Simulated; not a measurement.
# Charge state −1 of Br_i (4-fold void) in CsBr (Pm-3m)

One charge state (−1) of a self-interstitial in CsBr (Pm-3m), run in a cell of 54 host atoms with 1 Br put in.

Main program and level: unnamed code; plane-wave PAW DFT, PBEsol; relaxation and single points of a defect supercell at fixed charge in a uniform background.

### Step 1. The structure

The cell holds 55 atoms: 27 Cs and 28 Br. Its edges and angles: a = 12.728 Å, b = 12.728 Å, c = 12.728 Å, α = 90.0°, β = 90.0°, γ = 90.0°. It derives from CsBr (space group Pm-3m). Nearest the centre at fractional (0.667, 0.167, 0.750): Br55 at 0.00 Å, Cs47 at 2.37 Å, Br42 at 2.37 Å, Br24 at 2.37 Å, Cs41 at 2.37 Å, Cs43 at 3.82 Å, Br40 at 3.82 Å, Cs37 at 3.82 Å. The cell carries charge −1.

Known beforehand: the electronic dielectric constant, 2.98, and the static one, 12.13, from a response run on this crystal (DFPT, PBEsol) at that run's own cell.

The cell's shortest repeat is 12.7 Å.

### Step 2. Geometry, PBEsol

Random displacements of about 0.05 Å break the site symmetry at the start, so that the relaxation can reach a distorted minimum if there is one. Forces are taken at one point at (¼, ¼, ¼). The cell holds 1 electron more than the neutral one, with a uniform background that keeps it neutral on the whole.

qm1.relax/input.yaml

```yaml
crystal:
  lattice:
    - [12.72793179, 0.0, 0.0]
    - [0.0, 12.72793179, 0.0]
    - [0.0, 0.0, 12.72793179]
  atoms:
    - { symbol: Cs, position: [0.0, 0.0, 0.0] }
    - { symbol: Br, position: [0.16666667, 0.16666667, 0.16666667] }
    - { symbol: Cs, position: [0.0, 0.0, 0.33333333] }
    - { symbol: Br, position: [0.16666667, 0.16666667, 0.5] }
    - { symbol: Cs, position: [0.0, 0.0, 0.66666667] }
    - { symbol: Br, position: [0.16666667, 0.16666667, 0.83333333] }
    - { symbol: Cs, position: [0.0, 0.33333333, 0.0] }
    - { symbol: Br, position: [0.16666667, 0.5, 0.16666667] }
    - { symbol: Cs, position: [0.0, 0.33333333, 0.33333333] }
    - { symbol: Br, position: [0.16666667, 0.5, 0.5] }
    - { symbol: Cs, position: [0.0, 0.33333333, 0.66666667] }
    - { symbol: Br, position: [0.16666667, 0.5, 0.83333333] }
    - { symbol: Cs, position: [0.0, 0.66666667, 0.0] }
    - { symbol: Br, position: [0.16666667, 0.83333333, 0.16666667] }
    - { symbol: Cs, position: [0.0, 0.66666667, 0.33333333] }
    - { symbol: Br, position: [0.16666667, 0.83333333, 0.5] }
    - { symbol: Cs, position: [0.0, 0.66666667, 0.66666667] }
    - { symbol: Br, position: [0.16666667, 0.83333333, 0.83333333] }
    - { symbol: Cs, position: [0.33333333, 0.0, 0.0] }
    - { symbol: Br, position: [0.5, 0.16666667, 0.16666667] }
    - { symbol: Cs, position: [0.33333333, 0.0, 0.33333333] }
    - { symbol: Br, position: [0.5, 0.16666667, 0.5] }
    - { symbol: Cs, position: [0.33333333, 0.0, 0.66666667] }
    - { symbol: Br, position: [0.5, 0.16666667, 0.83333333] }
    - { symbol: Cs, position: [0.33333333, 0.33333333, 0.0] }
    - { symbol: Br, position: [0.5, 0.5, 0.16666667] }
    - { symbol: Cs, position: [0.33333333, 0.33333333, 0.33333333] }
    - { symbol: Br, position: [0.5, 0.5, 0.5] }
    - { symbol: Cs, position: [0.33333333, 0.33333333, 0.66666667] }
    - { symbol: Br, position: [0.5, 0.5, 0.83333333] }
    - { symbol: Cs, position: [0.33333333, 0.66666667, 0.0] }
    - { symbol: Br, position: [0.5, 0.83333333, 0.16666667] }
    - { symbol: Cs, position: [0.33333333, 0.66666667, 0.33333333] }
    - { symbol: Br, position: [0.5, 0.83333333, 0.5] }
    - { symbol: Cs, position: [0.33333333, 0.66666667, 0.66666667] }
    - { symbol: Br, position: [0.5, 0.83333333, 0.83333333] }
    - { symbol: Cs, position: [0.66666667, 0.0, 0.0] }
    - { symbol: Br, position: [0.83333333, 0.16666667, 0.16666667] }
    - { symbol: Cs, position: [0.66666667, 0.0, 0.33333333] }
    - { symbol: Br, position: [0.83333333, 0.16666667, 0.5] }
    - { symbol: Cs, position: [0.66666667, 0.0, 0.66666667] }
    - { symbol: Br, position: [0.83333333, 0.16666667, 0.83333333] }
    - { symbol: Cs, position: [0.66666667, 0.33333333, 0.0] }
    - { symbol: Br, position: [0.83333333, 0.5, 0.16666667] }
    - { symbol: Cs, position: [0.66666667, 0.33333333, 0.33333333] }
    - { symbol: Br, position: [0.83333333, 0.5, 0.5] }
    - { symbol: Cs, position: [0.66666667, 0.33333333, 0.66666667] }
    - { symbol: Br, position: [0.83333333, 0.5, 0.83333333] }
    - { symbol: Cs, position: [0.66666667, 0.66666667, 0.0] }
    - { symbol: Br, position: [0.83333333, 0.83333333, 0.16666667] }
    - { symbol: Cs, position: [0.66666667, 0.66666667, 0.33333333] }
    - { symbol: Br, position: [0.83333333, 0.83333333, 0.5] }
    - { symbol: Cs, position: [0.66666667, 0.66666667, 0.66666667] }
    - { symbol: Br, position: [0.83333333, 0.83333333, 0.83333333] }
    - { symbol: Br, position: [0.666667, 0.166667, 0.75] }
  host:
    repeats: [3, 3, 3]
    atoms:
      - { symbol: Cs, position: [0.0, 0.0, 0.0] }
      - { symbol: Br, position: [0.5, 0.5, 0.5] }
total_charge: -1
basis:
  ecutwfc: 420
  xc_grid: 2
hamiltonian:
  xc: pbesol
  pseudopotentials: { kind: paw, paw: { folder: soft_1 }, xc_functional: pbe }
kpoints:
  mp_grid: { grid: [1, 1, 1], shift: [0.25, 0.25, 0.25] }
scf:
  occupations: { method: fixed }
  max_iter: 100
output:
  forces: true
  charged_corrections:
    epsilon: 2.98
    static_epsilon: 12.13
    defect_position: [0.666667, 0.166667, 0.75]
relax:
  f_tol: 0.02
  max_steps: 80
  random_displacement: { amplitude: 0.05, seed: 607 }
checkpoint:
  write: "../qm1.relax.run"
  compress: false
  write_wavefunctions: true
  write_every: 100000
```

Launch:

```console
dft run input.yaml --threads 8 --pin off --max-ram 15073MiB --backend cpu --events-out ev --progress --plain --runs-dir out
```

Numbers of over 12 decimals in the logs are rounded to 6 here.

The program printed:

```text
[... repeated set-up lines and file paths are left out, and long positions are rounded to six places ...]
Engine: dft, aarch64-unknown-linux-gnu
Pseudopotentials: kind: paw
Pseudopotential: Cs, paw, valence charge 9, recommended cutoff 420 eV (normal), soft_1/Cs.paw
Pseudopotential: Br, paw, valence charge 7, recommended cutoff 420 eV (normal), soft_1/Br.paw
Functional definition: PBEsol
  exchange = pbesol_x
  correlation = pbesol_c
Crystal: 55 atoms, lattice volume = 2061.928 Å³
Basis set: ecut = 420 eV, 40339 PW (Γ), exchange–correlation on 180×180×180 points (8 copies of the dense FFT grid, shifted against one another)
Bands: 275, of which v1, the nominal top of the filled ones, is band 220 counted from 1 (219 counted from 0)
Symmetry: 1 space group operations
k-points: 1
Non-local potential: Cs, projectors of the file, l = 0: 3, l = 1: 2, l = 2: 2, l = 3: 2
Non-local potential: Br, projectors of the file, l = 0: 2, l = 1: 2, l = 2: 2
PAW form: soft (Blöchl's): semilocal exchange-correlation on the pseudo side does not see the compensation charge
PAW frozen core: Cs, regenerated for the run's functional, and the local potential with it (the file was generated under x = pbe(κ = 0.804, μ = 0.219515), c = pbe(β = 0.066725))
PAW frozen core: Br, regenerated for the run's functional, and the local potential with it (the file was generated under x = pbe(κ = 0.804, μ = 0.219515), c = pbe(β = 0.066725))
PAW one-centre angular grid: Cs, 194 points (default); XC on 64 Gauss nodes
PAW one-centre angular grid: Br, 110 points (default); XC on 64 Gauss nodes
Initial density: superposition of atomic densities (chi_scale 0.1, normalization cell, long waves kept (reshape's long-wave potential 0.21 eV rms))
Initial wavefunctions: pseudopotential atomic-orbital guess
Functional: x = pbesol(κ = 0.804, μ = 0.123457), c = pbesol(β = 0.046)
SCF iter   1: F=—  HF=-227537.894450 eV  |F-HF|=—  |Δ(HF+E_count)|=         —  Δρ=3.25e-2  dr2=6.33e1  ethr=3.10e-3  ⟨swp⟩=24.0  Hψ=1286  notcnv=0  defer=53
preconditioner: auto → Resta (q_TF=auto, 2.109 Å⁻¹)  ε∞=3.3  [insulator: Δε(μ)=0.009 eV  Ē_g=9.806 eV  n_scr=340 (ndim 8)  ℏωp=14.9 eV  f_vac=0.001  ε∞_Penn≈3.3]
SCF iter   2: F=—  HF=-227524.439094 eV  |F-HF|=—  |Δ(HF+E_count)|=    1.35e1  Δρ=1.16e-2  dr2=6.59e0  ethr=3.10e-3  ⟨swp⟩=8.0  Hψ=515  notcnv=0  defer=54
SCF iter   3: F=—  HF=-227522.423527 eV  |F-HF|=—  |Δ(HF+E_count)|=    2.02e0  Δρ=4.99e-3  dr2=1.11e0  ethr=1.50e-3  ⟨swp⟩=5.0  Hψ=500  notcnv=0  defer=53
SCF iter   4: F=—  HF=-227522.067960 eV  |F-HF|=—  |Δ(HF+E_count)|=   3.56e-1  Δρ=1.53e-3  dr2=8.53e-2  ethr=2.52e-4  ⟨swp⟩=6.0  Hψ=501  notcnv=0  defer=52
SCF iter   5: F=—  HF=-227522.074667 eV  |F-HF|=—  |Δ(HF+E_count)|=   6.71e-3  Δρ=3.22e-4  dr2=2.75e-3  ethr=1.94e-5  ⟨swp⟩=5.0  Hψ=396  notcnv=0  defer=54
SCF iter   6: F=—  HF=-227522.075771 eV  |F-HF|=—  |Δ(HF+E_count)|=   1.10e-3  Δρ=6.59e-5  dr2=1.93e-4  ethr=6.26e-7  ⟨swp⟩=3.0  Hψ=471  notcnv=0  defer=53
SCF iter   7: F=—  HF=-227522.075820 eV  |F-HF|=—  |Δ(HF+E_count)|=   4.90e-5  Δρ=1.73e-5  dr2=2.17e-5  ethr=4.38e-8  ⟨swp⟩=3.0  Hψ=419  notcnv=0  defer=53
SCF iter   8: F=-227522.075819 eV  HF=-227522.075820 eV  |F-HF|=1.35e-6  |Δ(HF+E_count)|=   1.92e-8  Δρ=5.96e-6  dr2=2.26e-6  ethr=2.27e-9  ⟨swp⟩=7.0  Hψ=909  notcnv=0
SCF 1 converged in 8 iterations: F = -227522.075819 eV  dr2 = 2.26e-6
  greatest PAW one-centre occupation: 0.954 electrons in one spin orbital (limit 2), on the Br atom at site 54 (counted from 0), in its partial waves of l = 0
relax step   1: F+E_penalty+E_count = -227522.07581886 eV  Δ(F+E_penalty+E_count) = +0.000e0 eV  max|allowed force component| = 7.559e0 eV/Å  Δτ_max = 0.0000 Å  (8 SCF iters, dr2 threshold 1.00e-5 eV, accepted)
[... the SCF cycles and remarks between the steps are left out from here to the last step ...]
relax step   2: F+E_penalty+E_count = -227526.64237960 eV  Δ(F+E_penalty+E_count) = -4.567e0 eV  max|allowed force component| = 4.658e0 eV/Å  Δτ_max = 0.1950 Å  (5 SCF iters, dr2 threshold 1.00e-4 eV, accepted)
relax step   3: F+E_penalty+E_count = -227528.96832721 eV  Δ(F+E_penalty+E_count) = -2.326e0 eV  max|allowed force component| = 2.587e0 eV/Å  Δτ_max = 0.1950 Å  (4 SCF iters, dr2 threshold 1.00e-4 eV, accepted)
relax step   4: F+E_penalty+E_count = -227530.30093154 eV  Δ(F+E_penalty+E_count) = -1.333e0 eV  max|allowed force component| = 1.241e0 eV/Å  Δτ_max = 0.1949 Å  (4 SCF iters, dr2 threshold 1.00e-4 eV, accepted)
relax step   5: F+E_penalty+E_count = -227531.01832758 eV  Δ(F+E_penalty+E_count) = -7.174e-1 eV  max|allowed force component| = 5.207e-1 eV/Å  Δτ_max = 0.2000 Å  (4 SCF iters, dr2 threshold 1.00e-4 eV, accepted)
relax step   6: F+E_penalty+E_count = -227531.23929308 eV  Δ(F+E_penalty+E_count) = -2.210e-1 eV  max|allowed force component| = 3.594e-2 eV/Å  Δτ_max = 0.1825 Å  (5 SCF iters, dr2 threshold 4.77e-5 eV, accepted)
relax step   7: F+E_penalty+E_count = -227531.23929395 eV  Δ(F+E_penalty+E_count) = -8.671e-7 eV  max|allowed force component| = 3.608e-2 eV/Å  Δτ_max = 0.0000 Å  (3 SCF iters, accepted)
relax step   8: F+E_penalty+E_count = -227531.24236521 eV  Δ(F+E_penalty+E_count) = -3.071e-3 eV  max|allowed force component| = 1.847e-2 eV/Å  Δτ_max = 0.0661 Å  (6 SCF iters, accepted)
SCF iter   1: F=—  HF=-227531.245797 eV  |F-HF|=—  |Δ(HF+E_count)|=         —  Δρ=3.21e-4  dr2=3.98e-3  ethr=8.45e-6  ⟨swp⟩=6.0  Hψ=559  notcnv=0  defer=53
SCF iter   2: F=—  HF=-227531.244819 eV  |F-HF|=—  |Δ(HF+E_count)|=   9.78e-4  Δρ=1.36e-4  dr2=5.96e-4  ethr=9.04e-7  ⟨swp⟩=3.0  Hψ=415  notcnv=0  defer=53
SCF iter   3: F=—  HF=-227531.244691 eV  |F-HF|=—  |Δ(HF+E_count)|=   1.28e-4  Δρ=2.86e-5  dr2=2.14e-5  ethr=1.36e-7  ⟨swp⟩=2.0  Hψ=394  notcnv=0  defer=46
SCF iter   4: F=—  HF=-227531.244142 eV  |F-HF|=—  |Δ(HF+E_count)|=   5.49e-4  Δρ=5.01e-6  dr2=9.39e-7  ethr=4.87e-9  ⟨swp⟩=2.0  Hψ=393  notcnv=0  defer=46
SCF iter   5: F=-227531.244143 eV  HF=-227531.244143 eV  |F-HF|=6.96e-9  |Δ(HF+E_count)|=   3.38e-7  Δρ=1.08e-6  dr2=4.05e-8  ethr=2.27e-11  ⟨swp⟩=5.0  Hψ=916  notcnv=0
SCF 9 converged in 5 iterations: F = -227531.244143 eV  dr2 = 4.05e-8
relax step   9: F+E_penalty+E_count = -227531.24414256 eV  Δ(F+E_penalty+E_count) = -1.777e-3 eV  max|allowed force component| = 3.517e-3 eV/Å  Δτ_max = 0.0243 Å  (5 SCF iters, accepted)
NSCF: frozen V_eff on 1 k-points
the band table was solved once a step of the walk had ended and its energy, with any forces and stress, was formed, with the checks that follow a solve (1409 applications of the Hamiltonian). They found nothing against the state; [...]
SCF converged after 5 iterations
Free energy (F): -227531.244143 eV
Harris-Foulkes:  -227531.244143 eV  (|F-HF|=6.96e-9)
Internal energy: -227531.244143 eV  (E = F + TS)
E sigma→0 (E₀):  -227531.244143 eV
Fermi energy:    5.009763 eV
--- Per-component energies (eV) ---
  E_band       = -1409.011887
  E_kinetic    = 7633.923061
  E_local      = -10347.209973  (includes V_loc(G=0)·N_el)
  E_nonlocal   = 2097.896080
  E_hartree    = 3202.954296
  E_xc         = -10311.990599
  E_vxc        = -6826.437554  (∫ρ·V_xc dr)
  E_paw        = -197915.386732  (= ΣΔE_a)
  E_vpaw       = -373.091783  (= ΣTr[D̂ρ^β])
  E_aug_tail   = -0.000129  (compensation charges beyond the density's cutoff)
  E_ewald      = -21897.906160
  E_core_change = 6.476013  (= ΣΔE_core)
  E_smearing   = -0.000000  (= −TS)
  E_closure    = 0.000000  (closes the sum)
  E_deformation_potential = -11.921044  (in the stress; not in F)
  Σ components = -227531.244143   (vs F -227531.244143, Δ=0.00e0)
--- Forces (eV/Å), atoms counted from 1 ---
  atom   1  Cs     0.00018209    -0.00060186     0.00065022
  atom   2  Br     0.00023289     0.00028946     0.00023741
  [... 19 atoms left out ...]
  atom  22  Br     0.00135946     0.00043369     0.00097285
  [... 1 atom left out ...]
  atom  24  Br     0.00194492     0.00215894    -0.00146760
  [... 12 atoms left out ...]
  atom  37  Cs     0.00076448     0.00146708     0.00061451
  [... 2 atoms left out ...]
  atom  40  Br    -0.00185455     0.00038593     0.00047932
  atom  41  Cs    -0.00126471    -0.00254658    -0.00146673
  atom  42  Br    -0.00067417     0.00163766     0.00171763
  atom  43  Cs     0.00039659    -0.00228190    -0.00025341
  [... 3 atoms left out ...]
  atom  47  Cs    -0.00133215     0.00098608    -0.00114395
  atom  48  Br     0.00024424    -0.00122061     0.00085149
  [... 6 atoms left out ...]
  atom  55  Br     0.00351715    -0.00250835    -0.00021762
  max |Σ_I F_I| component: 3.97e-5 eV/Å
--- Charged-cell corrections in eV (Makov–Payne, q = -1.000 e, ε = 12.130) ---
  F (periodic)     = -227531.244143  (uncorrected; the corrections below are reported, never added to it)
  E_corr1          = +0.132315  (monopole, q²α_M/2εL)
  F Makov-Payne    = -227531.111828  (F + E_corr1; no measured alignment; for a localised charge, not one spread in a band: unchecked)
  no potential alignment in this run, which stands beside a crystal: run the host's input off dft write-host-input, and read the two finished runs by dft place-levels (neither reads a slab, a wire or a sheet, whose cell leaves a vacuum)
--- Band table (eV) ---
  k-point 0: bands = ["-16.5624", "-16.4353", "-16.4099", "-16.3772", [... 267 left out ...] "10.2274", "10.2542", "10.2794", "10.3070"]
--- Relaxed structure (9 steps of the walk, 9 accepted, 0 SCFs on fresh bases) ---
  F+E_penalty+E_count = -227531.24414256 eV   max|allowed force component| = 3.517e-3 eV/Å
  atoms:
    - { symbol: Cs, position: [0.010918, -0.012144, 0.015983] }
    - { symbol: Br, position: [0.166537, 0.166203, 0.176354] }
    [... 19 atoms left out ...]
    - { symbol: Br, position: [0.497852, 0.166520, 0.493655] }
    [... 1 atom left out ...]
    - { symbol: Br, position: [0.444101, 0.165159, 0.877373] }
    [... 12 atoms left out ...]
    - { symbol: Cs, position: [0.666875, 0.010730, -0.019945] }
    [... 2 atoms left out ...]
    - { symbol: Br, position: [0.834698, 0.166525, 0.493277] }
    - { symbol: Cs, position: [0.665599, -0.034516, 0.628699] }
    - { symbol: Br, position: [0.891065, 0.165197, 0.880341] }
    - { symbol: Cs, position: [0.666888, 0.323037, -0.019175] }
    [... 3 atoms left out ...]
    - { symbol: Cs, position: [0.665586, 0.370053, 0.627449] }
    - { symbol: Br, position: [0.832598, 0.503817, 0.827664] }
    [... 6 atoms left out ...]
    - { symbol: Br, position: [0.669157, 0.168579, 0.760892] }
```

Wall time 86 s (8 threads of Arm Neoverse V2, shared host); peak memory 3.2 GiB; 11 min of CPU time.

The steps of the relaxation:

| step | energy less that of the first step (eV) | largest force component (eV/Å) |
| --- | --- | --- |
| 1 | 0.0000 | 7.5594 |
| 2 | -4.5666 | 4.6584 |
| 3 | -6.8925 | 2.5871 |
| 4 | -8.2251 | 1.2409 |
| 5 | -8.9425 | 0.5207 |
| 6 | -9.1635 | 0.0359 |
| 7 | -9.1635 | 0.0361 |
| 8 | -9.1665 | 0.0185 |
| 9 | -9.1683 | 0.0035 |

The atoms that moved most (Å, from the sites as typed, ahead of the random displacement, the mean shift of all atoms taken out):

| atom | dx | dy | dz | length |
| --- | --- | --- | --- | --- |
| Br42 | 0.738 | -0.015 | 0.596 | 0.949 |
| Br24 | -0.709 | -0.016 | 0.559 | 0.902 |
| Cs47 | -0.011 | 0.471 | -0.501 | 0.688 |
| Cs41 | -0.011 | -0.436 | -0.485 | 0.653 |
| Cs37 | 0.006 | 0.140 | -0.256 | 0.292 |
| Cs1 | 0.142 | -0.151 | 0.201 | 0.289 |
| Cs43 | 0.006 | -0.128 | -0.246 | 0.277 |
| Cs7 | 0.139 | 0.136 | 0.193 | 0.274 |

The largest force component ends at 0.0035 eV/Å, within the tolerance of 0.02 eV/Å. The energy fell by 9.17 eV, counted from the randomly displaced start.

Neighbours of Br55 at the end:

| atom | distance (Å) |
| --- | --- |
| Cs47 | 3.076 |
| Cs41 | 3.085 |
| Br42 | 3.208 |
| Br24 | 3.226 |
| Cs43 | 3.421 |
| Cs37 | 3.438 |
| Br40 | 4.005 |
| Br22 | 4.040 |

[end of part 1 of 2]

[Logs are printed without paths, hosts, clocks, repeated set-up lines and the standing remarks that a program may print on its own settings, such as how far it seeks lower states.]

[Hosts, paths, dates, database ids (printed as entryN), source tags and the programs' standing remarks are cut or masked in the printed files.]

[A defect's name tells the site on which it was built; relaxed atoms can leave that site.]

[For some hosts the program warned that the k-mesh of the response run may be too coarse for force constants and the static dielectric constant; such warnings are not shown here.]
